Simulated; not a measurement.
# Preparing Li2O (Fm-3m) as a host crystal

Aim: the runs on the perfect crystal Li2O (Fm-3m) that a defect calculation needs first.

Program: an electronic-structure code. Level of theory: plane-wave PAW DFT, PBEsol; single point of the host's primitive cell on a dense mesh; PAW set soft_1, in the first sound run; inputs show where later runs differ. Results are calculated unless marked as measured.

### Step 1. The structure

It takes space group Fm-3m (No. 225, cubic). The conventional cell has a = 4.578 Å, b = 4.578 Å, c = 4.578 Å, α = 90.00°, β = 90.00°, γ = 90.00°. Nearest to Li lie 4 O at 1.98 Å. Nearest to O lie 8 Li at 1.98 Å. Farther neighbours and most contacts between anions are not listed.

### Step 2. Primitive cell on a dense mesh

A dense mesh gives the host's converged energy, against which the supercell's sampling is tested.

The input, dense/input.yaml:

```yaml
crystal:
  lattice:
    - [0.0, 2.289063086, 2.289063086]
    - [2.289063086, 0.0, 2.289063086]
    - [2.289063086, 2.289063086, 0.0]
  atoms:
    - { symbol: Li, position: [0.75, 0.75, 0.75] }
    - { symbol: Li, position: [0.25, 0.25, 0.25] }
    - { symbol: O, position: [0.0, 0.0, 0.0] }
basis:
  ecutwfc: 420
  xc_grid: 2
hamiltonian:
  xc: pbesol
  pseudopotentials: { kind: paw, paw: { folder: soft_1 }, xc_functional: pbe }
kpoints:
  mp_grid: { grid: [10, 10, 10] }
scf:
  occupations: { method: fermi_dirac, width: 0.01 }
  max_iter: 80
```

Launch:

```console
$ dft run input.yaml --threads 4 --pin off --max-ram 7536MiB --backend cpu --events-out ev --progress --plain --runs-dir out
```

Numbers of over 12 decimals in the logs are rounded to 6 here.

The log of the run:

```text
Engine: dft, aarch64-unknown-linux-gnu
Pseudopotentials: kind: paw
Pseudopotential: Li, paw, valence charge 3, recommended cutoff 420 eV (normal), soft_1/Li.paw
Pseudopotential: O, paw, valence charge 6, recommended cutoff 420 eV (normal), soft_1/O.paw
Functional definition: PBEsol
  exchange = pbesol_x
  correlation = pbesol_c
Crystal: 3 atoms, lattice volume = 23.989 Å³
Basis set: ecut = 420 eV, 459 PW (Γ), exchange–correlation on 48×48×48 points (8 copies of the dense FFT grid, shifted against one another)
Bands: 10, of which v1, the nominal top of the filled ones, is band 6 counted from 1 (5 counted from 0)
Symmetry: 48 space group operations
Space group: Fm-3m (ITA 225), of the structure as read, at distance tolerance 2.9e-5 Å
k-points: 47 of 1000
Non-local potential: Li, projectors of the file, l = 0: 3, l = 1: 2, l = 2: 1
Non-local potential: O, projectors of the file, l = 0: 2, l = 1: 2, l = 2: 1
PAW form: soft (Blöchl's): semilocal exchange-correlation on the pseudo side does not see the compensation charge
PAW frozen core: O, regenerated for the run's functional, and the local potential with it (the file was generated under x = pbe(κ = 0.804, μ = 0.219515), c = pbe(β = 0.066725))
PAW one-centre angular grid: Li, 110 points (default); XC on 64 Gauss nodes
PAW one-centre angular grid: O, 110 points (default); XC on 64 Gauss nodes
Initial density: superposition of atomic densities (chi_scale 0.1, normalization cell, long waves kept (reshape's long-wave potential 0.00 eV rms))
Initial wavefunctions: pseudopotential atomic-orbital guess
Functional: x = pbesol(κ = 0.804, μ = 0.123457), c = pbesol(β = 0.046)
SCF iter   1: F=—  HF=-969.829073 eV  |F-HF|=—  |Δ(HF+E_count)|=         —  Δρ=4.95e-2  dr2=3.72e-1  ethr=3.10e-3  ⟨swp⟩=5.4  Hψ=2626  notcnv=0
preconditioner: auto → none  [insulator: Δε(μ)=4.865 eV  Ē_g=15.930 eV  σ=0.010 eV  W_gap=1.00  n_scr=8 (ndim 8)  ℏωp=21.4 eV  f_vac=0.000  D(μ)=0.00/eV (n_scr^D=0)  ε∞_Penn≈2.8]
SCF iter   2: F=—  HF=-969.848937 eV  |F-HF|=—  |Δ(HF+E_count)|=   1.99e-2  Δρ=2.38e-2  dr2=1.01e-1  ethr=3.10e-3  ⟨swp⟩=2.0  Hψ=1034  notcnv=0
SCF iter   3: F=—  HF=-969.884851 eV  |F-HF|=—  |Δ(HF+E_count)|=   3.59e-2  Δρ=2.09e-3  dr2=4.89e-4  ethr=8.42e-4  ⟨swp⟩=2.0  Hψ=658  notcnv=0
SCF iter   4: F=—  HF=-969.885063 eV  |F-HF|=—  |Δ(HF+E_count)|=   2.12e-4  Δρ=3.34e-4  dr2=1.73e-5  ethr=4.08e-6  ⟨swp⟩=3.0  Hψ=805  notcnv=0
SCF iter   5: F=—  HF=-969.885048 eV  |F-HF|=—  |Δ(HF+E_count)|=   1.54e-5  Δρ=3.63e-5  dr2=1.43e-7  ethr=1.44e-7  ⟨swp⟩=2.0  Hψ=657  notcnv=0
SCF iter   6: F=-969.885048 eV  HF=-969.885048 eV  |F-HF|=3.83e-10  |Δ(HF+E_count)|=   1.19e-8  Δρ=2.70e-6  dr2=1.65e-9  ethr=8.33e-10  ⟨swp⟩=2.0  Hψ=928  notcnv=0
SCF 1 converged in 6 iterations: F = -969.885048 eV  dr2 = 1.65e-9
  greatest PAW one-centre occupation: 1.000 electrons in one spin orbital (limit 2), on the Li atom at site 1 (counted from 0), in its partial waves of l = 0
SCF converged after 6 iterations
Free energy (F): -969.885048 eV
Harris-Foulkes:  -969.885048 eV  (|F-HF|=3.83e-10)
Internal energy: -969.885048 eV  (E = F + TS)
E sigma→0 (E₀):  -969.885048 eV
Fermi energy:    5.387727 eV
--- Per-component energies (eV) ---
  E_band       = -170.695159
  E_kinetic    = 204.704344
  E_local      = -573.441984  (includes V_loc(G=0)·N_el)
  E_nonlocal   = 14.378994
  E_hartree    = 188.320601
  E_xc         = -90.495048
  E_vxc        = -116.507509  (∫ρ·V_xc dr)
  E_paw        = -202.373935  (= ΣΔE_a)
  E_vpaw       = -76.472286  (= ΣTr[D̂ρ^β])
  E_aug_tail   = 0.001391  (compensation charges beyond the density's cutoff)
  E_ewald      = -511.014698
  E_core_change = 0.035288  (= ΣΔE_core)
  E_smearing   = -0.000000  (= −TS)
  E_closure    = -0.000000  (closes the sum)
  Σ components = -969.885048   (vs F -969.885048, Δ=0.00e0)
```

Wall time 0.84 s (4 threads of Arm Neoverse V1, shared host); peak memory 0.25 GiB.

### Step 3. Self-consistent run

This step: plane-wave PAW DFT, PBEsol; single point of the defect-free supercell, a test of its k-points; PAW set soft_1.

System of this step: Li2O (Fm-3m). The cell holds 81 atoms: 54 Li and 27 O. Its edges and angles: a = 9.712 Å, b = 9.712 Å, c = 9.712 Å, α = 60.0°, β = 60.0°, γ = 60.0°.

The input, pristine.sampling/input.yaml:

```yaml
crystal:
  lattice:
    - [0.0, 6.8671892579, 6.8671892579]
    - [6.8671892579, 0.0, 6.8671892579]
    - [6.8671892579, 6.8671892579, 0.0]
  atoms:
    - { symbol: Li, position: [0.25, 0.25, 0.25] }
    - { symbol: Li, position: [0.0833333333, 0.0833333333, 0.0833333333] }
    - { symbol: O, position: [0.0, 0.0, 0.0] }
    - { symbol: Li, position: [0.25, 0.25, 0.5833333333] }
    - { symbol: Li, position: [0.0833333333, 0.0833333333, 0.4166666667] }
    - { symbol: O, position: [0.0, 0.0, 0.3333333333] }
    - { symbol: Li, position: [0.25, 0.25, 0.9166666667] }
    - { symbol: Li, position: [0.0833333333, 0.0833333333, 0.75] }
    - { symbol: O, position: [0.0, 0.0, 0.6666666667] }
    - { symbol: Li, position: [0.25, 0.5833333333, 0.25] }
    - { symbol: Li, position: [0.0833333333, 0.4166666667, 0.0833333333] }
    - { symbol: O, position: [0.0, 0.3333333333, 0.0] }
    - { symbol: Li, position: [0.25, 0.5833333333, 0.5833333333] }
    - { symbol: Li, position: [0.0833333333, 0.4166666667, 0.4166666667] }
    - { symbol: O, position: [0.0, 0.3333333333, 0.3333333333] }
    - { symbol: Li, position: [0.25, 0.5833333333, 0.9166666667] }
    - { symbol: Li, position: [0.0833333333, 0.4166666667, 0.75] }
    - { symbol: O, position: [0.0, 0.3333333333, 0.6666666667] }
    - { symbol: Li, position: [0.25, 0.9166666667, 0.25] }
    - { symbol: Li, position: [0.0833333333, 0.75, 0.0833333333] }
    - { symbol: O, position: [0.0, 0.6666666667, 0.0] }
    - { symbol: Li, position: [0.25, 0.9166666667, 0.5833333333] }
    - { symbol: Li, position: [0.0833333333, 0.75, 0.4166666667] }
    - { symbol: O, position: [0.0, 0.6666666667, 0.3333333333] }
    - { symbol: Li, position: [0.25, 0.9166666667, 0.9166666667] }
    - { symbol: Li, position: [0.0833333333, 0.75, 0.75] }
    - { symbol: O, position: [0.0, 0.6666666667, 0.6666666667] }
    - { symbol: Li, position: [0.5833333333, 0.25, 0.25] }
    - { symbol: Li, position: [0.4166666667, 0.0833333333, 0.0833333333] }
    - { symbol: O, position: [0.3333333333, 0.0, 0.0] }
    - { symbol: Li, position: [0.5833333333, 0.25, 0.5833333333] }
    - { symbol: Li, position: [0.4166666667, 0.0833333333, 0.4166666667] }
    - { symbol: O, position: [0.3333333333, 0.0, 0.3333333333] }
    - { symbol: Li, position: [0.5833333333, 0.25, 0.9166666667] }
    - { symbol: Li, position: [0.4166666667, 0.0833333333, 0.75] }
    - { symbol: O, position: [0.3333333333, 0.0, 0.6666666667] }
    - { symbol: Li, position: [0.5833333333, 0.5833333333, 0.25] }
    - { symbol: Li, position: [0.4166666667, 0.4166666667, 0.0833333333] }
    - { symbol: O, position: [0.3333333333, 0.3333333333, 0.0] }
    - { symbol: Li, position: [0.5833333333, 0.5833333333, 0.5833333333] }
    - { symbol: Li, position: [0.4166666667, 0.4166666667, 0.4166666667] }
    - { symbol: O, position: [0.3333333333, 0.3333333333, 0.3333333333] }
    - { symbol: Li, position: [0.5833333333, 0.5833333333, 0.9166666667] }
    - { symbol: Li, position: [0.4166666667, 0.4166666667, 0.75] }
    - { symbol: O, position: [0.3333333333, 0.3333333333, 0.6666666667] }
    - { symbol: Li, position: [0.5833333333, 0.9166666667, 0.25] }
    - { symbol: Li, position: [0.4166666667, 0.75, 0.0833333333] }
    - { symbol: O, position: [0.3333333333, 0.6666666667, 0.0] }
    - { symbol: Li, position: [0.5833333333, 0.9166666667, 0.5833333333] }
    - { symbol: Li, position: [0.4166666667, 0.75, 0.4166666667] }
    - { symbol: O, position: [0.3333333333, 0.6666666667, 0.3333333333] }
    - { symbol: Li, position: [0.5833333333, 0.9166666667, 0.9166666667] }
    - { symbol: Li, position: [0.4166666667, 0.75, 0.75] }
    - { symbol: O, position: [0.3333333333, 0.6666666667, 0.6666666667] }
    - { symbol: Li, position: [0.9166666667, 0.25, 0.25] }
    - { symbol: Li, position: [0.75, 0.0833333333, 0.0833333333] }
    - { symbol: O, position: [0.6666666667, 0.0, 0.0] }
    - { symbol: Li, position: [0.9166666667, 0.25, 0.5833333333] }
    - { symbol: Li, position: [0.75, 0.0833333333, 0.4166666667] }
    - { symbol: O, position: [0.6666666667, 0.0, 0.3333333333] }
    - { symbol: Li, position: [0.9166666667, 0.25, 0.9166666667] }
    - { symbol: Li, position: [0.75, 0.0833333333, 0.75] }
    - { symbol: O, position: [0.6666666667, 0.0, 0.6666666667] }
    - { symbol: Li, position: [0.9166666667, 0.5833333333, 0.25] }
    - { symbol: Li, position: [0.75, 0.4166666667, 0.0833333333] }
    - { symbol: O, position: [0.6666666667, 0.3333333333, 0.0] }
    - { symbol: Li, position: [0.9166666667, 0.5833333333, 0.5833333333] }
    - { symbol: Li, position: [0.75, 0.4166666667, 0.4166666667] }
    - { symbol: O, position: [0.6666666667, 0.3333333333, 0.3333333333] }
    - { symbol: Li, position: [0.9166666667, 0.5833333333, 0.9166666667] }
    - { symbol: Li, position: [0.75, 0.4166666667, 0.75] }
    - { symbol: O, position: [0.6666666667, 0.3333333333, 0.6666666667] }
    - { symbol: Li, position: [0.9166666667, 0.9166666667, 0.25] }
    - { symbol: Li, position: [0.75, 0.75, 0.0833333333] }
    - { symbol: O, position: [0.6666666667, 0.6666666667, 0.0] }
    - { symbol: Li, position: [0.9166666667, 0.9166666667, 0.5833333333] }
    - { symbol: Li, position: [0.75, 0.75, 0.4166666667] }
    - { symbol: O, position: [0.6666666667, 0.6666666667, 0.3333333333] }
    - { symbol: Li, position: [0.9166666667, 0.9166666667, 0.9166666667] }
    - { symbol: Li, position: [0.75, 0.75, 0.75] }
    - { symbol: O, position: [0.6666666667, 0.6666666667, 0.6666666667] }
basis:
  ecutwfc: 420
  xc_grid: 2
hamiltonian:
  xc: pbesol
  pseudopotentials: { kind: paw, paw: { folder: soft_1 }, xc_functional: pbe }
kpoints:
  mp_grid: { grid: [1, 1, 1], shift: [0.25, 0.25, 0.25] }
scf:
  occupations: { method: fermi_dirac, width: 0.01 }
  max_iter: 80
```

The log of the run:

```text
[...]
Crystal: 81 atoms, lattice volume = 647.690 Å³
Basis set: ecut = 420 eV, 12627 PW (Γ), exchange–correlation on 144×144×144 points (8 copies of the dense FFT grid, shifted against one another)
Bands: 243, of which v1, the nominal top of the filled ones, is band 162 counted from 1 (161 counted from 0)
Symmetry: 324 space group operations
k-points: 1
[...]
SCF iter   1: F=—  HF=-26185.032242 eV  |F-HF|=—  |Δ(HF+E_count)|=         —  Δρ=4.95e-2  dr2=1.01e1  ethr=3.10e-3  ⟨swp⟩=5.0  Hψ=946  notcnv=0  defer=37
[...]
SCF iter   4: F=—  HF=-26186.546266 eV  |F-HF|=—  |Δ(HF+E_count)|=   2.30e-2  Δρ=1.30e-3  dr2=7.22e-3  ethr=2.53e-5  ⟨swp⟩=2.0  Hψ=229  notcnv=0  defer=21
automatic band count: iteration 4 solves 187 bands in place of 243: the levels show a gap, and the empty bands left out lie too high to hold charge; the band table lists the bands solved (type scf.n_extra_bands for more)
SCF iter   5: F=—  HF=-26186.555705 eV  |F-HF|=—  |Δ(HF+E_count)|=   9.44e-3  Δρ=1.44e-4  dr2=6.69e-5  ethr=2.23e-6  ⟨swp⟩=2.0  Hψ=251  notcnv=0  defer=21
[...]
SCF iter   7: F=-26186.555731 eV  HF=-26186.555731 eV  |F-HF|=7.92e-8  |Δ(HF+E_count)|=   1.12e-6  Δρ=4.73e-6  dr2=1.39e-7  ethr=2.00e-10  ⟨swp⟩=3.0  Hψ=388  notcnv=0
SCF 1 converged in 7 iterations: F = -26186.555731 eV  dr2 = 1.39e-7
[...]
SCF converged after 7 iterations
Free energy (F): -26186.555731 eV
[...]
Internal energy: -26186.555731 eV  (E = F + TS)
E sigma→0 (E₀):  -26186.555731 eV
Fermi energy:    5.714618 eV
[...]
```

The job ended after 4.4 s (4 threads; peak memory 1.3 GiB; 16 s of CPU time).

Numbers from this step:

| Property | Result |
| --- | --- |
| energy over dense mesh | 0.004204 eV/atom |

(Continued in part 2 of 3.)

[Logs are printed without paths, hosts, clocks, repeated set-up lines and the standing remarks that a program may print on its own settings, such as how far it seeks lower states.]

[Hosts, paths, dates, database ids (printed as entryN), source tags and the programs' standing remarks are cut or masked in the printed files.]

[Runs of the host that timed out are not shown.]

[For some hosts the program warned that the k-mesh of the response run may be too coarse for force constants and the static dielectric constant; such warnings are not always shown.]
